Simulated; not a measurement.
# O_i (9-fold void) (−2) in a 56-atom cell of Na2CrO4 (Cmcm), part 2 of 2

One charge state (−2) of a self-interstitial in Na2CrO4 (Cmcm), run in a cell of 56 host atoms with 1 O put in.

Plane-wave PAW DFT, PBEsol; relaxation and single points of a defect supercell at fixed charge in a uniform background.

So far: The starting structure; Relaxation, PBEsol.

### Step 2. Relaxation, PBEsol (continued)

Level of this step: plane-wave PAW DFT, PBEsol; relaxation of all atoms of a defect supercell at fixed charge in a uniform background.

Step by step (22 of 30):

```tsv
step	energy less that of the first step (eV)	largest force component (eV/Å)
1	0.0000	4.3245
2	-2.2073	2.1695
4	-3.1230	0.2144
5	-3.1455	0.4254
7	-3.1758	0.0659
8	-3.1869	0.1634
9	-3.1989	0.1836
11	-3.2579	0.5145
12	-3.3999	0.2597
13	-3.3555	0.6449
15	-3.4644	0.2584
16	-3.4724	0.1573
18	-3.4937	0.1644
19	-3.5035	0.2090
20	-3.5099	0.1473
22	-3.5099	0.1475
23	-3.5103	0.3017
24	-3.5219	0.0682
26	-3.5235	0.0424
27	-3.5153	0.4114
29	-3.5260	0.0311
30	-3.5263	0.0146
```

Relaxation steps 13, 21, 25, 27 were tried and not accepted.

The atoms that moved most (Å, from the sites as typed, ahead of the random displacement, the mean shift of all atoms taken out):

```tsv
atom	dx	dy	dz	length
O57	0.632	-0.003	0.640	0.899
O53	0.281	-0.626	0.310	0.753
Na1	0.290	0.252	0.311	0.495
O25	-0.311	-0.256	0.064	0.408
O42	0.088	0.315	-0.190	0.378
Na6	0.340	0.017	-0.055	0.345
Na5	-0.264	-0.016	-0.130	0.295
O35	-0.252	0.038	-0.097	0.273
```

The largest force component ends at 0.0146 eV/Å, within the tolerance of 0.02 eV/Å. The energy fell by 3.53 eV, counted from the randomly displaced start.

Neighbours of O57 at the end:

```tsv
atom	distance (Å)
Cr21	1.828
O53	2.027
Na5	2.256
Na14	2.290
Na1	2.467
O46	2.491
O25	2.637
O42	2.775
```

### Step 3. Levels and charges at this geometry

Defect states can disperse in a cell of this size, so the energy is taken again at a 2×2×2 shifted mesh, on the relaxed structure. This run also reports how far each state near the gap is spread, and the spin density at the nuclei.

The sampling is now a 2×2×2 shifted mesh.

The input, qm2_M2.point/input.yaml:

```yaml
crystal:
  checkpoint: "../qm2_M2.relax.run"
  host: checkpoint
total_charge: -2
basis:
  ecutwfc: 420
  xc_grid: 2
hamiltonian:
  xc: pbesol
kpoints:
  mp_grid: { grid: [2, 2, 2], shift: [0.5, 0.5, 0.5] }
magnetization:
  spin_polarized: true
  initial_magnetization: 2
  spin_locking: { lock_magnetization: hard }
scf:
  occupations: { method: fermi_dirac, width: 0.01 }
  max_iter: 80
output:
  forces: true
  eigenvalues: true
  charged_corrections:
    epsilon: [2.9, 2.85, 2.9]
    static_epsilon: [25.64, 6.29, 5.31]
    defect_position: [0.240385, 0.250146, 0.249854]
  eigenstates: { localisation: true }
  populations: true
  efg: {}
  band_densities: [{ bands: [v1, v1] }, { bands: [c1, c1] }]
  write_density: true
  write_potential: true
  volumetric_format: npy
checkpoint:
  read: "../qm2_M2.relax.run"
  write: "../qm2_M2.point.run"
  compress: false
  write_wavefunctions: false
  write_every: 100000
```

Started as:

```bash
$ dft run input.yaml --threads 4 --pin off --max-ram 7536MiB --backend cpu --events-out ev --progress --plain --runs-dir out
```

Numbers of over 12 decimals in the logs are rounded to 6 here.

Log:

```text
[...]
crystal.checkpoint: the structure is that of <dir>, a `relax` run, at its step 30: its result, under pbesol at a charge of -2 e; 57 atoms read, 0 with a starting moment; crystal.structure_sha256 for this input is
[...]
Crystal: 57 atoms, lattice volume = 765.989 Å³
Basis set: ecut = 420 eV, 15027 PW (Γ), exchange–correlation on 160×128×150 points (8 copies of the dense FFT grid, shifted against one another)
Bands: 286, of which v1, the nominal top of the filled ones, is band 228 counted from 1 (227 counted from 0)
Symmetry: 1 space group operations
[...]
k-points: 4 of 8 (time reversal used)
[...]
Stability of the state it starts from, as read at its close in the collinear treatment: not read negative (Ritz values of 1 − χ₀K, real part plus size of imaginary part, from 0.91 to 1.1, by its mixing steps under no symmetry); [...]
Starting moments: Σ|m| = 2 μB on 57 of 57 sites; this step starts from the density that it was given
[...]
iter 1 solved again at ethr=1.03e-5 eV; its pass at ethr=3.10e-3 eV (dr2=4.71e-2 eV) is discarded
[...]
SCF iter  25: F=-68928.329776 eV  HF=-68928.329776 eV  |F-HF|=1.10e-8  |Δ(HF+E_count)|=   1.22e-9  Δρ=8.49e-7 (↑8.49e-7 ↓4.16e-7)  dr2=1.97e-8  dr2_m=1.03e-9  M=2.000 μB ∫|m|=2.199 μB  ethr=1.55e-11  ⟨swp⟩=5.0  Hψ=8602  notcnv=0
SCF 1 converged in 25 iterations: F = -68928.329776 eV  dr2 = 1.97e-8
[...]
SCF converged after 25 iterations
[...]
Magnetization: 2.0000 μB (229.0000 up, 227.0000 down)
Absolute magnetization: 2.2112 μB (∫|ρ↑−ρ↓|, with the PAW one-centre terms)
[...]
Per-site moments (μB) at R_I (Å): [(0.000594159, 0.966134), (0.000546913, 0.940858), (0.000773057, 0.949400), [... 54 left out ...]
Free energy (F): -68928.329776 eV
[...]
Internal energy: -68928.322749 eV  (E = F + TS)
E sigma→0 (E₀):  -68928.326262 eV
Entropy (-TS):   -0.007027 eV (-0.123 meV/atom)
Fermi energy:    5.858008 (↑ 5.893258, ↓ 4.890174) eV
[...]
--- Forces (eV/Å), atoms counted from 1 ---
  atom   1  Na     0.00253794    -0.00510877    -0.00668914
  atom   2  Na     0.00081011     0.00314060    -0.00005368
  [... 2 atoms left out ...]
  atom   5  Na    -0.00213985     0.01314922     0.00535946
  [... 11 atoms left out ...]
  atom  17  Cr     0.01439576     0.01474273    -0.00387677
  [... 3 atoms left out ...]
  atom  21  Cr    -0.01180587    -0.04720598     0.03192637
  [... 3 atoms left out ...]
  atom  25  O      0.00532783     0.03119867     0.02364364
  [... 7 atoms left out ...]
  atom  33  O     -0.00819594    -0.00918750    -0.00769425
  [... 8 atoms left out ...]
  atom  42  O     -0.01451369    -0.00082014    -0.00870161
  [... 3 atoms left out ...]
  atom  46  O      0.02918300    -0.00598118    -0.00559401
  [... 2 atoms left out ...]
  atom  49  O      0.01092850     0.00095324     0.01566519
  [... 7 atoms left out ...]
  atom  57  O     -0.00597407    -0.00222695    -0.00550175
  max |Σ_I F_I| component: 7.63e-6 eV/Å
--- PAW observables at the nuclei: V_zz in 10²¹ V/m², potentials from the cell's mean, atoms counted from 1 ---
  atom   1  Na V_zz =    -0.716311   η = 0.8620   by run symmetry: allowed
            electrostatic potential = -976.500006 V   contact ρ = 5875.779415 e/Å³   contact ρ_s (e/Å³): all electrons +0.026096, valence +0.025431
  [... 6 lines on atoms farther from the defect left out ...]
  atom   5  Na V_zz =    -1.382070   η = 0.7912   by run symmetry: allowed
[...]
atom  17  Cr V_zz =    +1.440743   η = 0.8150   by run symmetry: allowed
[...]
atom  21  Cr V_zz =    +6.050362   η = 0.8480   by run symmetry: allowed
[...]
atom  25  O  V_zz =    +3.354446   η = 0.3888   by run symmetry: allowed
[...]
atom  33  O  V_zz =    +2.610755   η = 0.5124   by run symmetry: allowed
[...]
atom  42  O  V_zz =    +2.996375   η = 0.6788   by run symmetry: allowed
[...]
atom  46  O  V_zz =    +4.037915   η = 0.3488   by run symmetry: allowed
[...]
atom  49  O  V_zz =    +3.034757   η = 0.5806   by run symmetry: allowed
[...]
atom  57  O  V_zz =    +9.503466   η = 0.6845   by run symmetry: allowed
[...]
F Makov-Payne    = n/a  (the rows are of the electrons' constant alone; dft place-levels tells what screens the charge)
[...]
--- Band table (eV; the first three rows and the last of 8) ---
[...]
[... further k-points left out ...]
--- Löwdin populations: 57 sites ---
  site symbol       q [e]    m [muB]
     0     Na      8.2330     0.0029
     1     Na      8.2389     0.0033
  [... 2 atoms left out ...]
     4     Na      8.2409     0.0007
  [... 11 atoms left out ...]
    16     Cr     12.7696     0.1009
  [... 3 atoms left out ...]
    20     Cr     12.7608     0.0256
  [... 3 atoms left out ...]
    24      O      6.6470    -0.0005
  [... 7 atoms left out ...]
    32      O      6.6222     0.0061
  [... 8 atoms left out ...]
    41      O      6.6809     0.0075
  [... 3 atoms left out ...]
    45      O      6.7291     0.0194
  [... 2 atoms left out ...]
    48      O      6.6976     0.0097
  [... 7 atoms left out ...]
    56      O      6.6769     0.4557
  spilling = 0.004391 (of n_electrons = 456.000000)
--- Band densities, each state counted as filled ---
  window                                       electrons  max residual (eV)  cut levels
  bands: [v1, v1]                    1.000000 + 1.000000             1.2e-5           0
  bands: [c1, c1]                    1.000000 + 1.000000             2.4e-5           0
```

Elapsed: 3.3 min, on 4 threads of Arm Neoverse V2, shared host; peak memory 4.4 GiB; 12 min of CPU time.

Reading the cycles: dr2 is the Hartree energy of the density residual (eV), the measure of convergence; HF is the Harris–Foulkes estimate of the energy, which meets the free energy F at convergence.

Under PBEsol at a 2×2×2 shifted mesh the largest force component on this structure is 0.05 eV/Å.

States next to the filling edge at the first k-point, on the run's own zero (eigenstates.tsv). The participation number counts the atoms that a state is spread over, of 57; bands count from 0.

```tsv
spin	band	energy (eV)	occupation	participation	largest share on	share
down	221	2.930	1.00	18.6	O46	0.11
down	222	3.010	1.00	15.1	O46	0.15
down	223	3.192	1.00	6.4	O57	0.25
down	224	3.319	1.00	5.8	O38	0.25
down	225	3.618	1.00	4.4	O38	0.39
down	226	3.957	1.00	3.6	O57	0.46
down	227	5.828	0.00	4.1	O53	0.39
down	228	5.971	0.00	18.0	Cr17	0.11
down	229	6.000	0.00	15.8	Cr24	0.12
down	230	6.103	0.00	14.9	Cr22	0.18
down	231	6.123	0.00	13.2	Cr20	0.21
up	224	3.208	1.00	3.8	O38	0.43
up	225	3.431	1.00	4.9	O57	0.31
up	226	3.677	1.00	4.6	O57	0.38
up	227	4.510	1.00	3.1	O53	0.41
up	228	5.822	1.00	17.4	Cr23	0.12
up	229	5.866	0.94	16.0	Cr23	0.14
up	230	5.960	0.00	13.2	Cr23	0.16
up	231	5.991	0.00	13.9	Cr20	0.20
up	232	6.016	0.00	11.0	Cr19	0.23
up	233	6.042	0.00	15.2	Cr19	0.16
up	234	6.066	0.00	17.3	Cr23	0.12
```

Valence electrons by atom (Löwdin), nearest atoms first, with the excess over far atoms of the same element, which can also hold differences between inequivalent host sites (the log counts sites from 0):

```tsv
atom	distance from the centre (Å)	electrons	excess
O57	0.90	6.677	0.002
Na1	1.97	8.233	-0.012
Cr21	2.15	12.761	-0.002
O49	2.19	6.698	0.023
Cr17	2.38	12.770	0.007
O46	2.42	6.729	0.054
Na5	2.47	8.241	-0.004
O42	2.51	6.681	0.006
```

The largest moments in the atoms' spheres: O53 0.45, O57 0.38, Cr23 0.16, Cr19 0.13, Cr17 0.09, Cr20 0.08 μB.

Isotropic hyperfine couplings from the contact spin densities (Fermi contact term with core polarisation, no dipolar part), the largest:

```tsv
atom	isotope	distance from the centre (Å)	contact spin density (e/Å³)	A (MHz)
O53	17O	2.85	0.468	-21.0
O57	17O	0.90	0.420	-18.8
Cr21	53Cr	2.15	-0.269	5.0
Na3	23Na	4.43	0.0553	4.8
O29	17O	4.76	0.105	-4.7
Na7	23Na	4.40	0.0467	4.1
Na14	23Na	2.88	-0.0467	-4.1
Na2	23Na	4.45	0.0354	3.1
Cr23	53Cr	4.80	-0.163	3.1
Na6	23Na	4.21	0.0306	2.7
```

Spin density in the bc plane at fractional x = 0.240, through the centre, with atoms of Na and Cr and O within 0.45 Å of it.

Values in units of 1e-1 e/Å³, 13 rows by 16 columns, each cell a mean:
```
0.4 0.1 0.0 0.0 0.0 0.0 0.0 0.0 0.0 0.0 0.0 0.0 0.0 0.0 0.0 0.1
0.2 0.2 0.0 0.0 0.0 0.0 0.0 0.0 0.0 0.0 0.0 0.0 0.0 0.0 0.0 0.0
0.0 0.0 0.0 0.0 0.0 0.0 0.0 0.0 0.0 0.0 0.0 0.0 0.0 0.0 0.0 0.0
0.0 0.0 0.0 0.0 0.0 0.0 0.0 0.0 0.0 0.0 0.0 0.0 0.0 0.0 0.0 0.0
0.0 0.0 0.0 0.0 0.0 0.0 0.0 0.1 0.0 0.0 0.0 0.0 0.0 0.0 0.0 0.0
0.0 0.0 0.0 0.0 0.0 0.0 0.0 0.3 0.1 0.0 0.0 0.0 0.0 0.0 0.0 0.0
0.5 0.0 0.0 0.0 0.0 0.0 0.0 0.0 0.0 0.0 0.0 0.0 0.0 0.0 0.0 0.2
0.7 0.3 0.0 0.0 0.0 0.0 0.0 0.0 0.0 0.0 0.0 0.0 0.0 0.0 0.0 0.1
0.0 0.0 0.0 0.1 0.3 0.1 0.1 0.0 0.0 0.0 0.0 0.0 0.0 0.0 0.0 0.0
0.1 0.0 0.0 0.2 2.3 4.5 3.8 0.2 0.3 0.1 0.0 0.0 0.0 0.0 0.0 0.0
0.0 0.0 0.0 0.0 0.2 0.3 0.7 0.1 1.9 1.8 0.8 0.1 0.0 0.0 0.0 0.0
0.0 0.0 0.0 0.0 0.0 0.0 0.1 0.3 0.0 1.1 1.5 0.3 0.0 0.0 0.0 0.0
0.0 0.0 0.0 0.0 0.0 0.0 0.0 0.1 0.1 0.0 0.1 0.0 0.0 0.0 0.0 0.0
```
Columns run along b (9.2 Å), rows up along c (10.9 Å). Atoms in or near the plane, at fractional coordinates: Na at (0.76, 0.25), Na at (0.74, 0.76), Cr at (0.04, 0.46), Cr at (0.06, 0.94), O at (0.99, 0.29), O at (0.98, 0.78), O at (0.59, 0.19), O at (0.52, 0.71), O at (0.35, 0.26).

Valence density in the bc plane at fractional x = 0.240, through the centre, with atoms of Na and Cr and O within 0.45 Å of it. It is the smooth field of the valence electrons, not physical close to the nuclei.

Ten steps, logarithmic in the rise over the least value, from '_' (0 e/Å³) to '@' (16 e/Å³), each cell a mean:
```
++++==--::..__..::====--::....::::....______..::::==
%%%%**==::..______..::::..____........________..::++
**##**==::..__________________________________..::==
++====::..________________________..----..__..--++**
##++--..______________..::::..____==##%%**::..--**##
##++--..____________..--++**==::..--%%@@@@++..::==**
==--::..____________..==**%%##++::..==####==..__..--
....______________....--++####++::..__......________
______________....::--++++++==--..______........____
______________..::--==**##**--....____..::====--..__
........______..--==++++**++--....____..::++++++--..
==----::..______::--==------::::::..____..--========
%%##++--::..______..::::......::::::..____..::--==**
%%%%**--::..________________....::....________..--**
****++::..________________________..__________..--==
**==--..____..::::::..______________....______::==**
##**--..____::==**++--..__________..++##**::..::++##
##**==..____::++##%%**--....::..__..**@@@@##::..--++
----::..____..--**##**==::--++==--..==##@@##--__..::
__..__________..--====----==**##++--..::==--..______
________________..::==++++==++**++--..______________
______________..::--++####++--==--::..____........__
....__________::--==++**##++--::....______..::--::..
::::::::..____..--++++====--::::....______..::----::
```
Columns run along b (9.2 Å), rows up along c (10.9 Å). Atoms in or near the plane, at fractional coordinates: Na at (0.76, 0.25), Na at (0.74, 0.76), Cr at (0.04, 0.46), Cr at (0.06, 0.94), O at (0.99, 0.29), O at (0.98, 0.78), O at (0.59, 0.19), O at (0.52, 0.71), O at (0.35, 0.26).

Electrostatic potential energy in the bc plane at fractional x = 0.240, through the centre, with atoms of Na and Cr and O within 0.45 Å of it. With pseudopotentials it is smooth inside the atoms' cores, unlike the true potential.

Values in eV, 13 rows by 16 columns, each cell a mean:
```
-31 -19   2   9  10   7   1   6   7   8   9  10  10   9   5 -14
-28 -27  -4   7   9   9   9   9   9   9   7   5   7   9   7 -10
-31  -1   5   8   9   9   9   5   4   7   0 -28 -24   2   2 -32
 -7   6   9   9   9   8   6 -18 -35 -10   5 -13 -24  -2   7   1
  9   9   9   9   9   5  -9 -20 -20  -3   9   8   6   6   8   9
  6   8   9  10   9   1 -15 -30 -23   1   9  10   7 -12  -4   6
-25  -8   6  10  10   8   4   1   0   5   8  10  10   3  -3 -18
-36 -29   0   9  10  10  10   9   9   9   8   9   9   9   5 -17
-27  -5   5   9   7   3   9  10  10   9   6   0   0   7   6 -23
-25  -1   9   9  -6 -35 -20   8   8   8   5 -23 -37 -12   6 -10
  9   9   9   9   8  -6 -12  -1 -14 -26  -1   3 -11  -4   6   9
  9   9   9   9   8   2 -23 -32 -16 -11   1   9   9   8   8   9
  3   7   9  10   9  -5 -19 -20 -12   5   9  10  10   9   6   4
```
Columns run along b (9.2 Å; values clipped at the 3rd and 97th percentile), rows up along c (10.9 Å). Atoms in or near the plane, at fractional coordinates: Na at (0.76, 0.25), Na at (0.74, 0.76), Cr at (0.04, 0.46), Cr at (0.06, 0.94), O at (0.99, 0.29), O at (0.98, 0.78), O at (0.59, 0.19), O at (0.52, 0.71), O at (0.35, 0.26).

### Step 4. Results

| Item | Value |
| --- | --- |
| charge | −2 |
| total moment | 2.00 μB, locked in the input |
| energy over the lowest state of this charge, uncorrected | 0.42 eV |
| energy gained in the first finished relaxation of this state as set up | 3.53 eV, from the start as set up |
| largest displacement from the places given at the start | 0.90 Å |
| neighbours of O57 | Cr 1.83, O 2.03, Na 2.26, Na 2.29, Na 2.47, O 2.49 Å |
| states at the filling edge | filled in part |
| largest moment in an atom's sphere | 0.45 μB on O53 |

At charge −2 the cell relaxes by 3.53 eV from its start (a figure that depends in part on that start) in its first finished relaxation; after the last one (PBEsol) atoms stand up to 0.90 Å from the places given at the start. Another run of this charge, with another spin or start, lies 0.42 eV lower under PBEsol at a 2×2×2 shifted mesh, so this is not the ground state. The energy fell by 3.526 eV from the randomly displaced start; against the sites as typed, O57 ends farthest off, by 0.90 Å, once the mean shift is taken out. O57 ends 0.90 Å from where it was put, so the defect's name tells the start alone. Under PBEsol at a 2×2×2 shifted mesh, some levels at the filling edge are filled in part, under a smearing of 0.01 eV. What this leaves open: PBEsol makes the gap too small and tends to spread out bound carriers.

[Logs are printed without paths, hosts, clocks, repeated set-up lines and the standing remarks that a program may print on its own settings, such as how far it seeks lower states.]

[Hosts, paths, dates, database ids (printed as entryN), source tags and the programs' standing remarks are cut or masked in the printed files.]

[A defect's name tells the site on which it was built; relaxed atoms can leave that site.]

[For some hosts the program warned that the k-mesh of the response run may be too coarse for force constants and the static dielectric constant; such warnings are not shown here.]
